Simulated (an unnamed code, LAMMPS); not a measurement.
# Glassy 72SiO2-6Al2O3-22SrO (mol %) (93 atoms): cheaper and dearer calculations compared

Aim: see how far forces, energy, pressure and gap of glassy 72SiO2-6Al2O3-22SrO (mol %) (93 atoms) move when the settings change, and what each change costs. A setting counts as converged where the r.m.s. difference of forces stays under 1 % of the r.m.s. force.

Program: the unnamed code. Level of theory: Kohn-Sham DFT, PBE, PAW (set soft_2), plane waves. Results are calculated unless marked as measured.

This is a report of a sequence of runs, with most program output left out.

## 1. The structure

The cell holds 93 atoms: 23 Si, 4 Al, 7 Sr and 59 O. Its edges and angles: a = 11.074 Å, b = 11.074 Å, c = 11.074 Å, α = 90.0°, β = 90.0°, γ = 90.0°. 93 atoms (23 Si, 4 Al, 7 Sr, 59 O) placed at random at 2.81 g/cm³, melted at 4000 K for 10 ps at fixed volume with the Morse and Coulomb pair potential with partial charges (Pedone, Malavasi, Menziani, Cormack and Segre, J. Phys. Chem. B 110, 11780 (2006)). Quenched from 4000 K to 300 K at 10 K/ps and fixed volume, held 10 ps at zero pressure, then minimised at fixed cell.

Before any run, some limits are plain. The quench rate of 10 K/ps is many orders above laboratory rates, so the cell is likely richer in defects and strain than a real sample. The starting topology of bonds comes from the classical model, and needn't be the one that DFT or experiment would give. The Brillouin zone is sampled at Γ only, in a cell whose shortest periodic width is 11 Å.

## 2. Making the structure

A classical potential makes the cell, at a small fraction of what the same run would cost in DFT.

This step: classical MD, Morse and Coulomb pair potential with partial charges (Pedone, Malavasi, Menziani, Cormack and Segre, J. Phys. Chem. B 110, 11780 (2006)) (LAMMPS 22 Jul 2025 - Update 4).

in.lmp

```
# melt-quench of Si23Al4Sr7O59
units metal
atom_style charge
boundary p p p
region box block 0 11.0923 0 11.0923 0 11.0923
create_box 4 box
mass 1 28.0850   # Si
mass 2 26.9815   # Al
mass 3 87.6200   # Sr
mass 4 15.9990   # O
create_atoms 1 random 23 816732 NULL overlap 1.5 maxtry 2000
create_atoms 2 random 4 816739 NULL overlap 1.5 maxtry 2000
create_atoms 3 random 7 816746 NULL overlap 1.5 maxtry 2000
create_atoms 4 random 59 816753 NULL overlap 1.5 maxtry 2000
pair_style hybrid/overlay pedone 5.5 coul/long 8.0
pair_coeff * * coul/long
pair_coeff 1 4 pedone 0.340554 2.006700 2.100000 1   # Si-O
pair_coeff 2 4 pedone 0.361581 1.900442 2.164818 0.9   # Al-O
pair_coeff 3 4 pedone 0.019623 1.886000 3.328330 3   # Sr-O
pair_coeff 4 4 pedone 0.042395 1.379316 3.618701 22   # O-O
set type 1 charge 2.4
set type 2 charge 1.8
set type 3 charge 1.2
set type 4 charge -1.2
kspace_style pppm 1.0e-4
neigh_modify delay 0 every 1 check yes
thermo_style custom step time temp pe press density
thermo_modify norm yes
timestep 0.002
thermo 100
min_style cg
minimize 1e-4 1e-4 200 2000
reset_timestep 0
velocity all create 4000 816733 mom yes dist gaussian
# [... 14 lines left out ...]
thermo 1666
fix md all npt temp 300 300 0.2 iso 0 0 2
run 5000 post no
unfix md
thermo 100
min_style cg
minimize 0 1e-3 2000 20000
write_dump all custom glass.dump id type xs ys zs modify sort id
```

Run with:

```sh
> lmp -in in.lmp -log none -nocite
```

## 3. Plane-wave single point

The first run fixes the reference, at a cutoff of 420 eV.

input.yaml

```yaml
crystal:
  lattice:
    - [11.07404, 0.0, 0.0]
    - [0.0, 11.07404, 0.0]
    - [0.0, 0.0, 11.07404]
  atoms:
    - { symbol: Si, position: [0.12729, 0.55876, 0.60343] }
    - { symbol: Si, position: [0.72966, 0.11387, 0.06314] }
    - { symbol: Si, position: [0.37875, 0.56299, 0.22281] }
    - { symbol: Si, position: [0.47361, 0.42284, 0.59169] }
    - { symbol: Si, position: [0.08433, 0.20772, 0.29244] }
    - { symbol: Si, position: [0.86122, 0.60518, 0.50081] }
    - { symbol: Si, position: [0.77406, 0.38116, 0.98079] }
    - { symbol: Si, position: [0.72839, 0.35505, 0.48136] }
    - { symbol: Si, position: [0.40649, 0.06458, 0.84426] }
    - { symbol: Si, position: [0.78317, 0.8122, 0.64515] }
    - { symbol: Si, position: [0.64673, 0.94806, 0.43279] }
    - { symbol: Si, position: [0.2385, 0.53692, 0.97552] }
    - { symbol: Si, position: [0.25936, 0.39808, 0.41442] }
    - { symbol: Si, position: [0.42175, 0.34706, 0.86624] }
    - { symbol: Si, position: [0.24033, 0.08647, 0.6183] }
    - { symbol: Si, position: [0.87032, 0.86993, 0.03202] }
    - { symbol: Si, position: [0.05788, 0.33382, 0.02883] }
    - { symbol: Si, position: [0.996, 0.95376, 0.56507] }
    - { symbol: Si, position: [0.81399, 0.15841, 0.32398] }
    - { symbol: Si, position: [0.29367, 0.03233, 0.34919] }
    - { symbol: Si, position: [0.85257, 0.17723, 0.67122] }
    - { symbol: Si, position: [0.22506, 0.78474, 0.25331] }
    - { symbol: Si, position: [0.37414, 0.8463, 0.01175] }
    - { symbol: Al, position: [0.53039, 0.97531, 0.19616] }
    - { symbol: Al, position: [0.0965, 0.30163, 0.75731] }
    - { symbol: Al, position: [0.69067, 0.98808, 0.83369] }
    - { symbol: Al, position: [0.94845, 0.81031, 0.31187] }
    - { symbol: Sr, position: [0.56781, 0.61223, 0.83472] }
    - { symbol: Sr, position: [0.71387, 0.65721, 0.18956] }
    - { symbol: Sr, position: [0.38355, 0.77096, 0.54403] }
    - { symbol: Sr, position: [0.15304, 0.82522, 0.80773] }
    - { symbol: Sr, position: [0.55666, 0.33606, 0.19256] }
    - { symbol: Sr, position: [0.14322, 0.05528, 0.04042] }
    - { symbol: Sr, position: [0.93401, 0.58858, 0.85354] }
    - { symbol: O, position: [0.99111, 0.9111, 0.96946] }
    - { symbol: O, position: [0.06406, 0.25258, 0.15203] }
    - { symbol: O, position: [0.4685, 0.56486, 0.60565] }
    - { symbol: O, position: [0.73872, 0.4428, 0.10384] }
    - { symbol: O, position: [0.33337, 0.97764, 0.94314] }
    - { symbol: O, position: [0.1729, 0.09015, 0.27654] }
    - { symbol: O, position: [0.18374, 0.20638, 0.66802] }
    - { symbol: O, position: [0.7846, 0.67112, 0.61152] }
    - { symbol: O, position: [0.54269, 0.02621, 0.84938] }
    - { symbol: O, position: [0.1439, 0.44532, 0.04543] }
    - { symbol: O, position: [0.33641, 0.03908, 0.71781] }
    - { symbol: O, position: [0.46958, 0.36798, 0.72839] }
    - { symbol: O, position: [0.94798, 0.25872, 0.73772] }
    - { symbol: O, position: [0.594, 0.38581, 0.51787] }
    - { symbol: O, position: [0.76642, 0.98733, 0.99061] }
    - { symbol: O, position: [0.73878, 0.28332, 0.35173] }
    - { symbol: O, position: [0.713, 0.84997, 0.76194] }
    - { symbol: O, position: [0.13271, 0.97781, 0.61501] }
    - { symbol: O, position: [0.32955, 0.44112, 0.29106] }
    - { symbol: O, position: [0.36453, 0.36725, 0.50973] }
    - { symbol: O, position: [0.39204, 0.75667, 0.90724] }
    - { symbol: O, position: [0.08769, 0.76046, 0.25974] }
    - { symbol: O, position: [0.7813, 0.26217, 0.57744] }
    - { symbol: O, position: [0.18841, 0.5016, 0.48395] }
    - { symbol: O, position: [0.33074, 0.57166, 0.0854] }
    - { symbol: O, position: [0.98492, 0.90757, 0.43144] }
    - { symbol: O, position: [0.52096, 0.95966, 0.49471] }
    - { symbol: O, position: [0.48977, 0.87146, 0.08933] }
    - { symbol: O, position: [0.16247, 0.30032, 0.36907] }
    - { symbol: O, position: [0.99074, 0.5929, 0.5612] }
    - { symbol: O, position: [0.86518, 0.69029, 0.38225] }
    - { symbol: O, position: [0.15316, 0.6347, 0.92161] }
    - { symbol: O, position: [0.51077, 0.37732, 0.9704] }
    - { symbol: O, position: [0.51657, 0.56598, 0.23722] }
    - { symbol: O, position: [0.72922, 0.87533, 0.52812] }
    - { symbol: O, position: [0.92729, 0.3772, 0.99111] }
    - { symbol: O, position: [0.95555, 0.18058, 0.34928] }
    - { symbol: O, position: [0.80571, 0.47653, 0.47295] }
    - { symbol: O, position: [0.92607, 0.854, 0.65328] }
    - { symbol: O, position: [0.26694, 0.83266, 0.11687] }
    - { symbol: O, position: [0.19314, 0.67879, 0.63944] }
    - { symbol: O, position: [0.60189, 0.09523, 0.12316] }
    - { symbol: O, position: [0.4069, 0.04951, 0.26516] }
    - { symbol: O, position: [0.26526, 0.88932, 0.34959] }
    [... 9 atom lines left out ...]
    - { symbol: O, position: [0.31286, 0.44727, 0.8844] }
    - { symbol: O, position: [0.28358, 0.08789, 0.48091] }
    - { symbol: O, position: [0.87921, 0.8662, 0.17837] }
    - { symbol: O, position: [0.11247, 0.25731, 0.91692] }
    - { symbol: O, position: [0.74557, 0.46037, 0.86693] }
    - { symbol: O, position: [0.10972, 0.4542, 0.70668] }
kpoints:
  mp_grid: { grid: [1, 1, 1] }
hamiltonian:
  xc: pbe
scf:
  occupations: { method: fermi_dirac, width: 0.05 }
output:
  forces: true
  stress: true
  populations: true
  dos:
    method: { smearing: { sigma: 0.15 } }
    de: 0.1
    projected: { site_lists: { Al: [Al], O: [O], Si: [Si], Sr: [Sr] } }
  eigenvalues: true
  write_density: true
  write_potential: true
  volumetric_format: npy
```

Run with:

```sh
> dft run input.yaml --threads 4 --pin off --max-ram 8192MiB --backend cpu --events-out ev --progress --plain --runs-dir out
```

Elapsed: 20 s, on 4 threads of Arm Neoverse V2, shared host; peak memory 1.7 GiB; 76 s of CPU time.

The program notes that the exchange-correlation potential is rough where the density is thin.

Read from the output:

```
free energy                                      : -75171.0500 eV
free energy per atom                             : -808.2909 eV/atom
SCF cycles                                       : 9
pressure                                         : 4.054 GPa
r.m.s. force component                           : 0.8701 eV/Å
longest force                                    : 3.152 eV/Å
Fermi energy                                     : 5.957 eV
gap (highest filled to lowest empty level) : 2.962 eV
spilling of the projection                       : 0.013
```

The r.m.s. force component of 0.87 eV/Å and the pressure of 4.1 GPa set the scale for the differences below.

## 4. Cutoff 200 eV

The basis is cut, and this run measures the price in accuracy. It goes from 420 to 200 eV.

input.yaml, the sections that differ from step 3:

```yaml
output:
  forces: true
  stress: true
  populations: intrinsic
  dos:
    method: { smearing: { sigma: 0.1 } }
    de: 0.1
    projected: { site_lists: { Al: [Al], O: [O], Si: [Si], Sr: [Sr] } }
  eigenvalues: true
basis:
  ecutwfc: "200 eV"
# crystal, kpoints, hamiltonian, scf: as in step 3
```

Elapsed: 9.1 s, on 4 threads; peak memory 0.77 GiB.

The program notes that the cutoff lies under the one recommended for these potentials.

Forces differ from the reference by 247 meV/Å r.m.s., 28 % of their size, far over a tolerance of 1 %; the energy by +4294 meV/atom, the pressure by +1.9 GPa and the gap by -0.36 eV. The setting is coarser than the default on purpose.

## 5. Cutoff 300 eV

A lower cutoff means fewer plane waves; the question is what that does to the forces. It goes from 420 to 300 eV.

Edit input.yaml of step 4 so:

```diff
@@ -16,3 +16,3 @@
   stress: true
-  populations: intrinsic
+  populations: true
   dos:
@@ -23,2 +23,2 @@
 basis:
-  ecutwfc: "200 eV"
+  ecutwfc: "300 eV"
```

Elapsed: 13 s, on 4 threads; peak memory 1.1 GiB; 48 s of CPU time.

Forces differ from the reference by 23 meV/Å r.m.s., 2.6 % of their size, over a tolerance of 1 %; the energy by +294 meV/atom, the pressure by +0.024 GPa and the gap by -0.027 eV. The setting is coarser than the default on purpose.

## 6. Accuracy high

The program's preset is set to high. The cutoff stays at 420 eV, so this doesn't test the plane-wave basis.

Edit input.yaml of step 5 so:

```diff
@@ -18,3 +18,3 @@
   dos:
-    method: { smearing: { sigma: 0.1 } }
+    method: { smearing: { sigma: 0.15 } }
     de: 0.1
@@ -22,3 +22,2 @@
   eigenvalues: true
-basis:
-  ecutwfc: "300 eV"
+accuracy: high
```

It took 22 s on 4 threads; peak memory 1.8 GiB; 85 s of CPU time.

Forces differ from the reference by 0.009 meV/Å r.m.s., 0.001 % of their size, well within a tolerance of 1 %.

## 7. Functional r2SCAN (500 eV)

The meta-GGA r2SCAN uses the kinetic energy density as well as the density and its gradient. Besides, the cutoff goes from 420 to 500 eV.

This step: Kohn-Sham DFT, r2SCAN, PAW (set soft_2), plane waves (unnamed code).

Edit input.yaml of step 6 so:

```diff
@@ -10,3 +10,3 @@
 hamiltonian:
-  xc: pbe
+  xc: r2scan
 scf:
@@ -18,3 +18,3 @@
   dos:
-    method: { smearing: { sigma: 0.15 } }
+    method: { smearing: { sigma: 0.1 } }
     de: 0.1
@@ -22,2 +22 @@
   eigenvalues: true
-accuracy: high
```

Elapsed: 46 s, on 4 threads; peak memory 3.4 GiB.

Forces differ from the reference by 142 meV/Å r.m.s., 16 % of their size; the pressure by -4.2 GPa and the gap by +0.52 eV. It took 46 s and 9 cycles; the reference's time can't be set against it, since the two runs asked for unlike analyses.

## 8. A repeat

The input is that of the reference in all keys that bear on the result, so the run is a repeat.

This step: Kohn-Sham DFT, PBE, PAW (set soft_2), plane waves (unnamed code).

Edit input.yaml of step 7 so:

```diff
@@ -10,3 +10,3 @@
 hamiltonian:
-  xc: r2scan
+  xc: pbe
 scf:
```

Elapsed: 18 s, on 4 threads; peak memory 1.7 GiB; 69 s of CPU time.

Forces differ from the reference by 0.001 meV/Å r.m.s., 1.0e-4 % of their size.

## 9. What each setting buys

Differences are against the plane-wave reference (Kohn-Sham DFT, PBE, PAW (set soft_2), plane waves), whose r.m.s. force component is 0.870 eV/Å. Energies are set beside the reference only for runs with its functional, potentials and electron count. The program adds a Pulay correction for the finite basis to its stress, so pressure follows the cutoff otherwise than in a code without one. Times are for 4 threads of Arm Neoverse V2, shared host. The reference's time includes grids, which some other runs skip.

| run | Δ force, r.m.s. (meV/Å) | share of r.m.s. force (%) | Δ energy (meV/atom) | Δ pressure (GPa) | Δ gap (eV) | cycles | time | host memory (GiB) |
| --- | --- | --- | --- | --- | --- | --- | --- | --- |
| reference | - | - | - | - | - | 9 | 20 s | 1.7 |
| cutoff 200 eV | 247 | 28.4 | 4294 | 1.90 | -0.357 | 11 | 9.1 s | 0.77 |
| cutoff 300 eV | 22.6 | 2.60 | 294 | 0.024 | -0.0272 | 10 | 13 s | 1.1 |
| accuracy high | 0.009 | 0.001 | 0 | 0 | -1.0e-4 | 11 | 22 s | 1.8 |
| functional r2SCAN (500 eV) | 142 | 16.3 | - | -4.20 | 0.520 | 9 | 46 s | 3.4 |
| repeat of the reference | 0.001 | 1.0e-4 | 0 | 0 | 0 | 9 | 18 s | 1.7 |

## 10. The reference in detail

With the settings judged, the reference run is read for its physics.

Length of the force by element:

| element | coordination | atoms | mean length of the force (eV/Å) | spread | least | most |
| --- | --- | --- | --- | --- | --- | --- |
| Al | all | 4 | 0.789 | 0.254 | 0.386 | 1.09 |
| O | all | 59 | 1.46 | 0.708 | 0.337 | 3.15 |
| Si | all | 23 | 1.37 | 0.523 | 0.525 | 2.79 |
| Sr | all | 7 | 0.705 | 0.300 | 0.166 | 1.11 |

Löwdin charges by element (they lack the spilled electrons, 0.074 e an atom on average):

| element | coordination | atoms | mean charge (e) | spread | least | most |
| --- | --- | --- | --- | --- | --- | --- |
| Al | all | 4 | 1.35 | 0.0229 | 1.34 | 1.39 |
| O | all | 59 | -0.864 | 0.0774 | -1.04 | -0.766 |
| Si | all | 23 | 1.73 | 0.0459 | 1.64 | 1.79 |
| Sr | all | 7 | 1.80 | 0.0163 | 1.77 | 1.82 |

Density of states as counts of states in windows of 1 eV (from the Fermi level), total and the larger projections:

| from (eV) | to (eV) | total | O p | Si p |
| --- | --- | --- | --- | --- |
| -10 | -9 | 17.8 | 13.1 | 2.4 |
| -9 | -8 | 30.0 | 23.1 | 4.9 |
| -8 | -7 | 20.1 | 15.8 | 2.2 |
| -7 | -6 | 45.3 | 38.0 | 3.5 |
| -6 | -5 | 58.4 | 51.8 | 2.7 |
| -5 | -4 | 66.4 | 61.6 | 1.8 |
| -4 | -3 | 58.5 | 55.4 | 1.2 |
| -3 | -2 | 26.3 | 25.1 | 0.4 |
| -2 | -1 | 4.6 | 4.4 | 0.1 |
| -1 | 1 | 0.0 | 0.0 | 0.0 |
| 1 | 2 | 2.0 | 0.0 | 0.0 |
| 2 | 3 | 9.5 | 0.5 | 0.6 |
| 3 | 4 | 27.9 | 1.4 | 3.2 |
| 4 | 5 | 36.7 | 1.9 | 5.2 |

Between -26 and -10 eV lie 187 more states.

The levels nearest the highest filled one (over half full), pooled over k-points and spins:

| level less the highest filled one (eV) | occupation |
| --- | --- |
| -0.941 | 2 |
| -0.905 | 2 |
| -0.692 | 2 |
| -0.514 | 2 |
| -0.448 | 2 |
| 0 | 2 |
| 2.96 | 0 |
| 3.97 | 0 |
| 4.07 | 0 |
| 4.21 | 0 |
| 4.36 | 0 |
| 4.44 | 0 |

Valence density in the bc plane at fractional x = 0.728, with atoms of Si and Sr and O within 0.2 Å of it. It is the smooth field of the valence electrons, not physical close to the nuclei.

Values in e/Å³, 13 rows by 16 columns, each cell a mean:
```
1.3 0.2 0.4 2.9 2.2 0.4 0.5 0.8 0.2 0.0 0.0 0.1 0.1 0.1 0.2 1.5
0.2 0.1 0.1 0.1 0.1 0.1 1.3 4.7 1.2 0.1 0.0 0.0 0.1 0.1 0.2 0.2
0.5 1.5 0.6 0.1 0.0 0.0 0.4 1.2 0.4 0.0 0.0 0.0 0.5 3.1 1.7 0.2
0.5 1.8 0.8 0.1 0.0 0.0 0.0 0.0 0.0 0.0 0.1 0.1 0.6 3.1 1.5 0.2
0.1 0.1 0.1 0.3 0.4 0.1 0.0 0.0 0.0 0.1 0.8 0.7 0.3 0.5 0.3 0.1
0.0 0.0 0.1 0.6 1.5 0.5 0.2 0.1 0.1 0.1 0.7 0.5 0.3 2.2 3.0 0.4
0.3 0.3 0.1 0.2 0.4 0.2 0.3 0.5 0.3 0.1 0.1 0.1 0.2 2.1 3.2 0.5
2.9 4.0 0.5 0.4 1.8 1.0 0.3 0.3 0.1 0.0 0.0 0.0 0.0 0.1 0.3 0.4
1.3 1.9 0.4 0.9 4.7 2.0 0.1 0.0 0.0 0.0 0.1 0.0 0.0 0.1 0.1 0.2
0.1 0.2 0.2 0.2 0.4 0.2 0.0 0.0 0.0 0.4 1.3 0.7 0.1 0.1 0.1 0.1
0.1 0.3 0.4 0.1 0.0 0.1 0.4 0.7 0.2 1.2 2.4 1.9 0.2 0.0 0.0 0.0
0.2 0.3 0.3 0.2 0.1 0.2 2.6 4.7 0.6 0.3 0.9 0.5 0.1 0.0 0.0 0.1
1.4 0.3 0.6 2.7 2.0 0.4 0.9 1.1 0.2 0.0 0.1 0.1 0.2 0.1 0.2 1.4
```
Columns run along b (11.1 Å), rows up along c (11.1 Å). Atoms in or near the plane, at fractional coordinates: Si at (0.11, 0.06), Si at (0.36, 0.48), Sr at (0.66, 0.19), O at (0.44, 0.10), O at (0.28, 0.35), O at (0.85, 0.76), O at (0.88, 0.53), O at (0.06, 0.39), O at (0.23, 0.99), O at (0.46, 0.87).

Electrostatic potential energy in the bc plane at fractional x = 0.728, with atoms of Si and Sr and O within 0.2 Å of it. With pseudopotentials it is smooth inside the atoms' cores, unlike the true potential.

Values in eV, 13 rows by 16 columns, each cell a mean:
```
 -9   1   2 -19 -15 -14 -26  -3   9   9   8   9  10   9   6 -10
 -9   3   9  10   9   6  -6 -34  -3   7   7   8  10   9   1 -10
 -9 -10   6  10  10  11   9  -1   7   7   6   7   5 -21 -13  -9
  5 -10   3   9  10  11  11  10   9   8   8   6  -2 -27  -8   5
 10  10   8   7   7   9   9   9   9   9   2   0 -16 -22   2   9
 10  10  10   5 -10  -7  -3   6   9   8   3   4   1 -18 -20   7
  6   9  10   8  -8 -43 -35   1   7   7   7   9   9 -11 -23   0
-22 -29   5   5 -14 -23 -12   5   8   8   8   9  10   8   1  -3
 -4 -12  -2  -4 -35 -12   7   8   8   6   5   6   8   9   8   7
  9   7   3   4   5   8   9   9   6  -5 -24 -12   5   9  11  10
  8   5   4   7   8   9   7   4   5 -22 -46 -36   1   8  10   9
 -1 -29 -27   1   8   8 -17 -34   4  -1 -16  -7   5   8   8   8
-14 -34 -33 -22 -12  -8 -19  -5   9   8   7   8   9   8   7  -7
```
Columns run along b (11.1 Å; values clipped at the 3rd and 97th percentile), rows up along c (11.1 Å). Atoms in or near the plane, at fractional coordinates: Si at (0.11, 0.06), Si at (0.36, 0.48), Sr at (0.66, 0.19), O at (0.44, 0.10), O at (0.28, 0.35), O at (0.85, 0.76), O at (0.88, 0.53), O at (0.06, 0.39), O at (0.23, 0.99), O at (0.46, 0.87).

Forces differ by site in this geometry: O atoms with 3 neighbours bear 1.8 eV/Å on average, against 1.2 eV/Å for those with 2. Mean Löwdin charges: Al +1.35, O -0.86, Si +1.73, Sr +1.80 e (they miss 1.3 % of the electrons, so they add up to more than the cell's charge).

(Continued in part 2 of 2.)

[Logs are printed without paths, hosts, clocks, repeated set-up lines and the standing remarks that a program may print on its own settings, such as how far it seeks lower states.]

[Hosts, paths, dates, database ids (printed as entryN), source tags and the programs' standing remarks are cut or masked in the printed files.]
